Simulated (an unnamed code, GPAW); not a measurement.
# Second-order optical response of InS3I (model structure)

Wanted: χ(2) of InS3I (model structure) below and across the gap. The cell was made here by substitution or stacking, whether or not such a phase is known. It was built so: All O replaced by S and Tl replaced by In in the R3m structure of TlIO3. The cell is first relaxed with the unnamed code.

Main program and level: GPAW 26.7.0; DFT, revPBE, plane-wave PAW (GPAW data sets), scalar-relativistic, independent-particle second-harmonic generation.

### 1. The structure

The structure is trigonal, space group R3m (No. 160). The conventional cell has a = 7.643 Å, b = 7.643 Å, c = 9.662 Å, α = 90.00°, β = 90.00°, γ = 120.00°. Nearest to I lie 3 S at 2.21 Å. Nearest to In lie 3 S at 3.57 Å. Nearest to S lie 1 I at 2.21 Å. All O replaced by S and Tl replaced by In in the R3m structure of TlIO3. Farther neighbours and most contacts between anions are not listed.

### 2. Relaxation

Spectra hang on bond lengths, so the cell is first brought to its minimum.

This step: DFT, revPBE, plane-wave PAW, default files, scalar-relativistic, relaxation (unnamed code).

The input, input.yaml:

```yaml
crystal:
  lattice:
    - [3.82147996, 2.20633249, 3.22067733]
    - [-3.82147996, 2.20633249, 3.22067733]
    - [0.0, -4.41266497, 3.22067733]
  atoms:
    - { symbol: I, position: [0.50186733, 0.50186733, 0.50186733] }
    - { symbol: In, position: [0.00875085, 0.00875085, 0.00875085] }
    - { symbol: S, position: [0.46189709, 0.46189709, 0.90328765] }
    - { symbol: S, position: [0.46189709, 0.90328765, 0.46189709] }
    - { symbol: S, position: [0.90328765, 0.46189709, 0.46189709] }
kpoints:
  mp_grid: { grid: [4, 4, 4] }
scf:
  occupations: { method: fermi_dirac, width: 0.05 }
hamiltonian:
  xc: revpbe
output:
  forces: true
  stress: true
  write_density: true
  write_potential: true
  elf: true
  volumetric_format: npy
relax:
  f_tol: 0.02
  max_steps: 50
  cell: {}
```

Run with:

```console
dft run input.yaml --threads 1 --pin off --max-ram 4096MiB --backend cpu --events-out ev --progress --plain --runs-dir out
```

Numbers of over 12 decimals in the logs are rounded to 6 here.

Log:

```text
Engine: dft, aarch64-unknown-linux-gnu
Pseudopotentials: kind: paw
Pseudopotential: I, paw, valence charge 17, recommended cutoff 420 eV (normal), I.paw
Pseudopotential: In, paw, valence charge 13, recommended cutoff 420 eV (normal), In.paw
Pseudopotential: S, paw, valence charge 6, recommended cutoff 420 eV (normal), S.paw
Functional definition: revPBE
  parameter kappa = 1.245
[...]
cell:  # Å, volume = 189.1554 Å³
    - [3.665218, 2.116115, 4.064701]
    - [-3.665218, 2.116115, 4.064701]
    - [0, -4.232229, 4.064701]
  atoms:
    - { symbol: I, position: [0.517062, 0.517062, 0.517062] }
    - { symbol: In, position: [0.060228, 0.060228, 0.060228] }
    - { symbol: S, position: [0.413944, 0.413944, 0.932521] }
    - { symbol: S, position: [0.413944, 0.932521, 0.413944] }
    - { symbol: S, position: [0.932521, 0.413944, 0.413944] }
[key lines of the parts left out:]
SCF converged after 9 iterations
Free energy (F): -15834.768197 eV
Fermi energy:    2.819743 eV
P = ⅓ Tr σ = 0.0067 GPa (0.067 kbar)
```

Wall time 82 s (1 thread of Arm Neoverse V2, shared host); peak memory 0.41 GiB.

The steps of the relaxation:

| step | energy less that of the first step (eV) | largest force component (eV/Å) | pressure (GPa) | volume (Å³) |
| --- | --- | --- | --- | --- |
| 1 | 0.0000 | 2.5092 | 5.73 | 162.93 |
| 2 | -0.6699 | 0.1681 | 0.09 | 168.99 |
| 3 | -0.7668 | 0.1849 | -0.06 | 171.14 |
| 4 | -0.8754 | 0.0984 | 0.26 | 169.80 |
| 5 | -0.9274 | 0.0871 | 0.48 | 171.36 |
| 6 | -0.9413 | 0.0658 | 0.01 | 176.34 |
| 7 | -0.9422 | 0.0118 | 0.00 | 176.25 |
| 8* | -0.9553 | 0.0124 | 0.15 | 176.25 |
| 9 | -0.9623 | 0.0334 | 0.11 | 179.21 |
| 10 | -0.9669 | 0.0042 | 0.05 | 184.83 |
| 11 | -0.9672 | 0.0374 | -0.04 | 187.33 |
| 12 | -0.9674 | 0.0027 | 0.01 | 189.16 |
| 13* | -0.9683 | 0.0026 | 0.01 | 189.16 |

Relaxation steps marked * repeat the geometry before them on a plane-wave basis chosen anew for their cell, so energy and pressure can jump there.

Forces are held to the 6 operations that the run works with; a distortion that breaks them can't arise in this run.

| cell as run | before | after | change |
| --- | --- | --- | --- |
| a (Å) | 5.463 | 5.868 | +7.4 % |
| b (Å) | 5.463 | 5.868 | +7.4 % |
| c (Å) | 5.463 | 5.868 | +7.4 % |
| α (°) | 88.78 | 77.31 | -12.9 % |
| β (°) | 88.78 | 77.31 | -12.9 % |
| γ (°) | 88.78 | 77.31 | -12.9 % |
| volume (Å³/atom) | 32.59 | 37.83 | +16.1 % |

The atoms that moved most (Å, as changes of fractional coordinates times the final cell):

| atom | dx | dy | dz | length |
| --- | --- | --- | --- | --- |
| In2 | 0.000 | 0.000 | 0.628 | 0.628 |
| S4 | -0.283 | 0.163 | -0.271 | 0.424 |
| S5 | 0.283 | 0.163 | -0.271 | 0.424 |
| S3 | 0.000 | -0.327 | -0.271 | 0.424 |
| I1 | 0.000 | 0.000 | 0.185 | 0.185 |

The relaxed structure:

```cif
data_structure
_symmetry_space_group_name_H-M 'P 1'
_symmetry_Int_Tables_number 1
_cell_length_a 5.8680
_cell_length_b 5.8680
_cell_length_c 5.8680
_cell_angle_alpha 77.307
_cell_angle_beta 77.307
_cell_angle_gamma 77.307
_cell_volume 189.16
loop_
_atom_site_label
_atom_site_type_symbol
_atom_site_fract_x
_atom_site_fract_y
_atom_site_fract_z
_atom_site_occupancy
I1 I 0.51706 0.51706 0.51706 1
In2 In 0.06023 0.06023 0.06023 1
S3 S 0.41394 0.41394 0.93252 1
S4 S 0.41394 0.93252 0.41394 1
S5 S 0.93252 0.41394 0.41394 1
```

The relaxation ends with a largest force component of 0.0026 eV/Å and a pressure of 0.01 GPa.

### 3. Ground state

The self-consistent density comes first; it also tells whether there is a gap, which decides the occupations and the need for a Drude term.

This step: DFT, revPBE, plane-wave PAW (GPAW data sets), scalar-relativistic, ground state (GPAW 26.7.0).

The input, gs.py:

```python
from ase import Atoms
from ase.dft.bandgap import bandgap
from gpaw import GPAW, PW, FermiDirac

atoms = Atoms(['I', 'In', 'S', 'S', 'S'],
              cell=[[3.66521789, 2.11611454, 4.06470124],
                    [-3.66521789, 2.11611454, 4.06470124],
                    [0.00000000, -4.23222907, 4.06470124]],
              scaled_positions=[[0.51706163, 0.51706163, 0.51706163],
                                [0.06022849, 0.06022849, 0.06022849],
                                [0.41394422, 0.41394422, 0.93252146],
                                [0.41394422, 0.93252146, 0.41394422],
                                [0.93252146, 0.41394422, 0.41394422]],
              pbc=[True, True, True])
atoms.calc = GPAW(mode=PW(400), xc='revPBE', kpts={'size': (4, 4, 4), 'gamma': True},
                  occupations=FermiDirac(0.05), maxiter=150, txt='gs.txt')
print('energy (eV)', atoms.get_potential_energy())
print('Fermi level (eV)', atoms.calc.get_fermi_level())
print('valence electrons', atoms.calc.get_number_of_electrons())
print('gap (eV)', bandgap(atoms.calc, output=None)[0])
print('direct gap (eV)', bandgap(atoms.calc, direct=True, output=None)[0])
atoms.calc.write('gs.gpw')
```

Run with:

```console
OMP_NUM_THREADS=1 python gs.py
```

Log:

```text
__  _  _
 | _ |_)|_||  |
 |__||  | ||/\| - 26.7.0

Versions:
  Python: 3.12.14
  ASE:    3.29.0
  Numpy:  2.5.5
  Scipy:  1.18.1
  Libxc:  7.0.0

Input parameters:
  mode=PW(ecut=400.0),
  kpts=MonkhorstPack(size=(4, 4, 4), gamma=True),
  maxiter=150,
  occupations=Occupations(name='fermi-dirac', width=0.05, fixmagmom=False),
  xc=XC(name='revPBE')

Diagonalizing LCAO Hamiltonian
Converting LCAO to pw mode

[...]
|         23 |         5.256 |     0.000 |
|         24 |         6.076 |     0.000 |

Gap: 0.705 eV
Transition (v -> c):
  (s=0, k=23, n=18, [0.50, 0.50, 0.50]) -> (s=0, k=0, n=19, [0.00, 0.00, 0.00])
Direct/indirect transitions are different
Direct gap: 0.733 eV
Transition at: (s=0, k=23, n=18, [0.50, 0.50, 0.50])

--- standard output ---
energy (eV) -12.703769
Fermi level (eV) 1.599262
valence electrons 38.0
gap (eV) 0.705491
direct gap (eV) 0.732548
[key lines of the parts left out:]
Converged in 9 steps
Free energy:     -12.703805
dipole moment: (0.000000, -0.000000, -6.326775)  # |e|*Ang
```

Numbers from this step:

- energy: -12.70 eV
- Fermi energy: 1.599 eV
- gap on the k-mesh: 0.7055 eV
- direct gap on the mesh: 0.7325 eV
- electrons: 38

There is a gap, 0.71 eV on this mesh (points off the mesh can give less).

### 4. Momentum matrix elements

Second-order sums need momentum matrix elements between all pairs of bands on a mesh that isn't folded by the point group.

This step: DFT, revPBE, plane-wave PAW (GPAW data sets), scalar-relativistic, bands at fixed density, momentum matrix elements (GPAW 26.7.0).

The input, nlo.py:

```python
from ase.dft.bandgap import bandgap
from gpaw import GPAW, FermiDirac
from gpaw.nlopt.matrixel import make_nlodata

calc = GPAW('gs.gpw').fixed_density(kpts={'size': (4, 4, 4), 'gamma': True}, nbands=44, convergence={'bands': 38},
                                    occupations=FermiDirac(0.001), symmetry={'point_group': False, 'time_reversal': True}, txt='nlo.txt')
print('gap (eV)', bandgap(calc, output=None)[0])
print('direct gap (eV)', bandgap(calc, direct=True, output=None)[0])
calc.write('nlo.gpw', mode='all')
make_nlodata('nlo.gpw', ni=7, nf=38).write('mml.npz')
```

Run with:

```console
OMP_NUM_THREADS=1 python nlo.py
```

Log:

```text
Diagonalizing LCAO Hamiltonian
Converting LCAO to pw mode
convergence criteria:
- Maximum integral of absolute [eigenst]ate change: 4e-08 eV^2 / valence electron
maximum number of iterations: 150

SCF iterations
|iter     |      energy | eigst |  dens |
|iter:   1||             | +2.73 |       |
|iter:   2||             | +1.38 |       |
|iter:   3||             | +0.70 |       |
[...]
|iter:  15||             | -6.87 |       |
|iter:  16||             | -7.30 |       |
|iter:  17||             | -7.79c|       |
SCF steps: 17
  __  _  _
 | _ |_)|_||  |
[...]
--------------------------------------------------------------------
Compute the momentum matrix elements:         2.365     0.002   0.1% |
 Contribution from PAW corrections:           0.631     0.631  26.7% |----------|
 Contribution from pseudo wave functions:     1.732     1.732  73.2% |----------------------------|
Get energies and fermi levels:                0.000     0.000   0.0% |
Other:                                        0.000     0.000   0.0% |
--------------------------------------------------------------------
Total:                                                  2.365 100.0%
```

### 5. Second-harmonic generation

χ(2) couples two photons to one and vanishes in a crystal with a centre of inversion.

This step: DFT, revPBE, plane-wave PAW (GPAW data sets), scalar-relativistic, independent-particle second-harmonic generation (GPAW 26.7.0).

The input, shg.py:

```python
import numpy as np
from gpaw.mpi import world
from gpaw.nlopt.basic import NLOData
from gpaw.nlopt.shg import get_shg

nlodata = NLOData.load('mml.npz', comm=world)
w = np.linspace(0.05, 6, 121)
for pol in ['xxy', 'xxz', 'zxx', 'zzz']:
    x = get_shg(nlodata, freqs=w, eta=0.1, pol=pol, eshift=0.5, gauge='lg', out_name=f'shg_{pol}.npy')
    np.savetxt(f'shg_{pol}.txt', np.c_[w, x[1].real * 1e12, x[1].imag * 1e12], fmt='%.5g', header='eV, Re and Im chi(2) in pm/V')
```

Run with:

```console
OMP_NUM_THREADS=1 python shg.py
```

Log:

```text

--- standard output ---
Calculating SHG spectrum (in 1 cores).
Calculation in the lg gauge for element xxy.
[...]
```

Read-outs, printed or worked out from the files:

| Item | Value |
| --- | --- |
| largest chi(2) component at low energy | 331.2 pm/V |
| largest chi(2) at a resonance | 1396 pm/V |

Sum at mesh points, not converged in k. The |χ(2)(−2ω;ω,ω)| by pump photon energy:

| pump photon energy (eV) | xxy (pm/V) | xxz (pm/V) | zxx (pm/V) | zzz (pm/V) |
| --- | --- | --- | --- | --- |
| 0.5 | 164 | 98.4 | 517 | 307 |
| 1.0 | 410 | 374 | 933 | 578 |
| 1.5 | 162 | 284 | 110 | 345 |
| 2.0 | 240 | 178 | 278 | 102 |
| 2.5 | 228 | 166 | 66.6 | 109 |
| 3.0 | 78.0 | 78.4 | 93.0 | 186 |
| 3.5 | 257 | 37.3 | 59.1 | 170 |
| 4.0 | 150 | 31.7 | 123 | 175 |
| 4.5 | 170 | 92.4 | 80.8 | 148 |
| 5.0 | 80.8 | 41.3 | 64.5 | 53.8 |
| 5.5 | 11.0 | 48.2 | 46.0 | 60.9 |
| 6.0 | 24.3 | 49.3 | 37.9 | 53.7 |

### 6. Scissors in SHG of 1.5 eV

A scissors shift moves all empty bands up rigidly, as a cheap stand-in for the quasiparticle correction.

The input, shg.py:

```python
import numpy as np
from gpaw.mpi import world
from gpaw.nlopt.basic import NLOData
from gpaw.nlopt.shg import get_shg

nlodata = NLOData.load('mml.npz', comm=world)
w = np.linspace(0.05, 6, 121)
for pol in ['xxy', 'xxz']:
    x = get_shg(nlodata, freqs=w, eta=0.1, pol=pol, eshift=1.5, gauge='lg', out_name=f'shg_{pol}.npy')
    np.savetxt(f'shg_{pol}.txt', np.c_[w, x[1].real * 1e12, x[1].imag * 1e12], fmt='%.5g', header='eV, Re and Im chi(2) in pm/V')
```

Run with:

```console
OMP_NUM_THREADS=1 python shg.py
```

Log:

```text

--- standard output ---
Calculating SHG spectrum (in 1 cores).
Calculation in the lg gauge for element xxy.
[...]
```

Read-outs, printed or worked out from the files:

```
largest chi(2) component at low energy : 66.39 pm/V
largest chi(2) at a resonance          : 387.5 pm/V
```

Sum at mesh points, not converged in k. Table of |χ(2)(−2ω;ω,ω)| by pump photon energy:

| pump photon energy (eV) | xxy (pm/V) | xxz (pm/V) |
| --- | --- | --- |
| 0.2 | 67.4 | 40.4 |
| 0.4 | 70.9 | 41.6 |
| 0.6 | 77.5 | 43.5 |
| 0.8 | 88.9 | 46.4 |
| 1.0 | 109 | 49.7 |
| 1.2 | 152 | 64.5 |
| 1.4 | 265 | 179 |
| 1.6 | 215 | 140 |
| 1.8 | 184 | 28.2 |
| 2.0 | 117 | 66.0 |
| 2.2 | 243 | 112 |
| 2.4 | 262 | 148 |
| 2.6 | 334 | 333 |
| 2.8 | 365 | 313 |
| 3.0 | 260 | 229 |
| 3.2 | 105 | 174 |
| 3.4 | 48.8 | 140 |
| 3.6 | 172 | 72.1 |
| 3.8 | 150 | 84.3 |
| 4.0 | 267 | 25.4 |
| 4.2 | 77.5 | 32.2 |
| 4.4 | 346 | 33.6 |
| 4.6 | 229 | 23.5 |
| 4.8 | 148 | 66.9 |
| 5.0 | 105 | 65.3 |
| 5.2 | 68.6 | 50.4 |
| 5.4 | 81.8 | 32.9 |
| 5.6 | 45.9 | 31.1 |
| 5.8 | 23.4 | 33.2 |
| 6.0 | 23.2 | 55.1 |

The low-energy χ(2) xxy goes from 131 to 66.4 pm/V.

### 7. Summary of results

| Item | Value |
| --- | --- |
| largest chi(2) component at low energy (second-harmonic generation, zxx, scissors 0.5 eV) | 331 pm/V |
| largest chi(2) component at low energy (scissors in SHG of 1.5 eV, xxy) | 66.4 pm/V |

**Reading.** χ(2) at low energy, read on the largest component that both runs hold, moves in “scissors in SHG of 1.5 eV” (-49 %). The largest component at low energy is 331 pm/V with a scissors shift of 0.5 eV; the highest resonance of the components run reaches 1396 pm/V on the program's fine grid, a height that hangs on mesh and broadening. Heights and fine structure depend on the k-mesh and the broadening typed. These are independent-particle sums without local fields or excitons; the scissors shift is typed, and χ(2) falls as the gap grows. Far below the gap xxz and zxx should agree (Kleinman symmetry); they don't here, so these values are doubtful. Spin-orbit coupling is left out although heavy atoms are present. Second-order sums converge slowly in k, and this mesh is coarse, so single components can be off by a large factor. Besides steps told in other documents, this task had 1 run with a known fault of program or setting; those not told in a step above aren't shown.

[Machine, clock and banner lines and Python warnings are left out of the logs.]

[Logs are printed without paths, hosts, clocks, repeated set-up lines and the standing remarks that a program may print on its own settings, such as how far it seeks lower states.]

[Hosts, paths, dates, database ids (printed as entryN), source tags and the programs' standing remarks are cut or masked in the printed files.]
